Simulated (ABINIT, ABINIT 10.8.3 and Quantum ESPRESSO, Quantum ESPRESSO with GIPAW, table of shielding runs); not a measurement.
# NMR shieldings of MgO (Periclase) in space group Fm-3m by two methods

Aim: the absolute shielding of each site of MgO (Periclase) in space group Fm-3m by linear response (GIPAW) and by the converse method, at several levels.

Method: DFT, plane-wave PAW; levels as the steps name them, in ABINIT 10.8.3 and Quantum ESPRESSO with GIPAW.

This is a report of a sequence of runs, with most program output left out.

The database entry behind the starting cell differs from later determinations by our own check (about 0.1 % long), so it need not match the best structure at ambient conditions.

## (1) Set-up

It takes space group Fm-3m (No. 225, cubic). The conventional cell has a = 4.217 Å, b = 4.217 Å, c = 4.217 Å, α = 90.00°, β = 90.00°, γ = 90.00°. Nearest to Mg lie 6 O at 2.11 Å. O has 6 Mg at 2.11 Å nearest. Farther neighbours and most contacts between anions are not listed.

Coordinates:

```cif
data_structure
_symmetry_space_group_name_H-M 'Fm-3m'
_symmetry_Int_Tables_number 225
_cell_length_a 4.2170
_cell_length_b 4.2170
_cell_length_c 4.2170
_cell_angle_alpha 90.000
_cell_angle_beta 90.000
_cell_angle_gamma 90.000
_cell_volume 74.99
loop_
_atom_site_label
_atom_site_type_symbol
_atom_site_symmetry_multiplicity
_atom_site_Wyckoff_symbol
_atom_site_fract_x
_atom_site_fract_y
_atom_site_fract_z
_atom_site_occupancy
Mg1 Mg 4 a 0.00000 0.00000 0.00000 1
O1 O 4 b 0.50000 0.00000 0.00000 1
```

## (2) GIPAW: ground state

The first road is linear response to a uniform field, which keeps the symmetry and yields every site at once.

A patched development version of Quantum ESPRESSO; PAW files made with ld1.x from the pslibrary 1.0.0 recipes.

Contents of scf.in:

```
&control
  calculation = 'scf'
  prefix = 'x'
  outdir = './tmp/'
  pseudo_dir = './'
/
&system
  ibrav = 0
  nat = 2
  ntyp = 2
  ecutwfc = 65
  ecutrho = 390
  nbnd = 10
/
&electrons
  conv_thr = 1.0d-10
  mixing_beta = 0.7
  electron_maxstep = 100
/
ATOMIC_SPECIES
  Mg 24.305 Mg.pbe-spnl-kjpaw_psl.1.0.0-gipaw.UPF
  O 15.999 O.pbe-n-kjpaw_psl.1.0.0-gipaw.UPF
CELL_PARAMETERS angstrom
  0.00000000 2.10850000 2.10850000
  2.10850000 0.00000000 2.10850000
  2.10850000 2.10850000 0.00000000
ATOMIC_POSITIONS crystal
  Mg 0.00000000 0.00000000 0.00000000
  O 0.50000000 0.50000000 0.50000000
K_POINTS automatic
  7 7 7 0 0 0
```

Command:

```bash
> mpirun -np 4 pw.x -nk 4 -in scf.in > scf.out
```

Run time: 4.2 s. Hardware: 4 MPI ranks of Arm Neoverse V2, shared host; peak memory 0.21 GiB; 17 s of CPU time.

## (3) GIPAW: response

Contents of nmr.in:

```
&inputgipaw
  job = 'nmr'
  prefix = 'x'
  tmp_dir = './tmp/'
  restart_mode = 'from_scratch'
  verbosity = 'low'
  q_gipaw = 0.01
  spline_ps = .true.
  conv_threshold = 1.0d-14
  use_nmr_macroscopic_shape = .false.
  pawproj(1) = .true.
  pawproj(2) = .true.
/
```

Command:

```bash
> mpirun -np 4 gipaw.x -in nmr.in > nmr.out
```

It took 30 s on 4 MPI ranks; peak memory 0.19 GiB; 2 min of CPU time.

## (4) Converse method: dipole on Mg1; PBE, zora 0, 22 Ha, 3×3×3 (4 shifts)

A nuclear dipole of one atomic unit is put on one atom. The ground state with the dipole is followed by the k-derivatives of the wave functions, and the induced orbital moment, with its sign turned, is the shielding tensor applied to the dipole's direction; the site's symmetry gives the rest. The dipole breaks time reversal, so the whole zone is sampled. JTH 2.0 datasets hold the cores' Lamb term.

Contents of run.abi:

```
ndtset 2
acell 3*1.0 Angstrom
rprim
  0.00000000 2.10850000 2.10850000
  2.10850000 0.00000000 2.10850000
  2.10850000 2.10850000 0.00000000
natom 2
ntypat 2
znucl 12 8
typat 1 2
xred
  0.00000000 0.00000000 0.00000000
  0.50000000 0.50000000 0.50000000
pseudos "Mg_PBE_JTH.xml, O_PBE_JTH.xml"
ecut 22
pawecutdg 44
pawovlp -1
kptopt 3
ngkpt 3 3 3
nshiftk 4
shiftk 0.5 0.5 0.5  0.5 0 0  0 0.5 0  0 0 0.5
nband 8
occopt 1
nsym 1
symmorphi 0
istwfk *1
chkprim 0
chksymbreak 0
chksymtnons 0
optforces 0
optstress 0
pawcpxocc 2
usexcnhat 0
paral_atom 0
paral_kgb 0
prtden 0
prteig 0
prtebands 0
prtgsr 0
natnd 1
iatnd 1
atndlist 1 0 0
tolvrs1 1d-14
nstep1 50
rfddk2 1
rfdir2 1 1 1
iscf2 -3
getwfk2 -1
orbmag2 2
tolwfr2 1d-18
nstep2 30
prtwf2 0
```

Command:

```bash
> abinit run.abi > log
```

Along the dipole the shielding is 525.1 ppm. The Chern vector, which should vanish, has length 7.8e-08.

## (5) Converse method: dipole on Mg1; PBE, zora 0, 13 Ha, 3×3×3 (4 shifts)

Against the first converse run the cutoff is lowered, to see what a cheap basis costs in accuracy.

Changes to run.abi since step 4:

```diff
@@ -14,4 +14,4 @@
 pseudos "Mg_PBE_JTH.xml, O_PBE_JTH.xml"
-ecut 22
-pawecutdg 44
+ecut 13
+pawecutdg 26
 pawovlp -1
```

Command:

```bash
> abinit run.abi > log
```

Along the dipole the shielding is 447.4 ppm. The Chern vector, which should vanish, has length 5.7e-07. In mesh series on salts like this, lengths over 2.5e-7 went with errors from several ppm on light ions to many hundreds on heavy ones, so the run counts as not converged.

## (6) Cost against result

The runs with the dipole on the other atom differ from those above in iatnd alone.

```tsv
level	dipole on	shielding along it (ppm)	Chern vector
PBE, zora 0, 22 Ha, 3×3×3 (4 shifts)	Mg1	525.1	7.8e-08
PBE, zora 0, 22 Ha, 3×3×3 (4 shifts)	O2	196.2	7.8e-07
PBE, zora 0, 13 Ha, 3×3×3 (4 shifts)	Mg1	447.4	5.7e-07
PBE, zora 0, 13 Ha, 3×3×3 (4 shifts)	O2	205.1	1.0e-06
```

Isotropic shieldings in ppm, all without the macroscopic shape term. Core time is summed over the runs of a row, on shared hosts.

```tsv
method	functional	relativity	cutoff	mesh	core time	σ Mg1	σ O2
GIPAW	PBE	scalar	65 Ry	7×7×7	2.3 min	529.9	187.0
converse (too coarse for a site)	PBE	zora 0	22 Ha	3×3×3, 4 shifts	–	525.1	196.2
converse (too coarse for a site)	PBE	zora 0	13 Ha	3×3×3, 4 shifts	–	447.4	205.1
```

## (7) Outcome

| Property | Result |
| --- | --- |
| σ_iso of 25Mg (Mg1), GIPAW | 529.9 ppm |
| σ_iso of 25Mg (Mg1), converse, zora 0, not converged | 525.1 ppm |
| σ_iso of 17O (O2), GIPAW | 187.0 ppm |
| σ_iso of 17O (O2), converse, zora 0, not converged | 196.2 ppm |

**Reading.** On the one mesh run at this cutoff the Chern vector is over 2.5e-7 for the dipole on O2, so the converse value there is not converged with mesh or cutoff. The converse values lie -4.8 ppm (Mg1) and +9.3 ppm (O2) from GIPAW's. GIPAW's own mesh and cutoff were not varied. This build of gipaw.x prints that it isn't audited and that its numbers are no references by themselves. Atoms are fixed at the given structure, with no thermal motion. The shape term of a sphere, left out, would add about 12 ppm to every shielding, by GIPAW's valence susceptibility.

[Logs are printed without paths, hosts, clocks, repeated set-up lines and the standing remarks that a program may print on its own settings, such as how far it seeks lower states.]

[Hosts, paths, dates, database ids (printed as entryN), source tags and the programs' standing remarks are cut or masked in the printed files.]

[This study's Quantum ESPRESSO runs used a patched development version (8.0dev).]
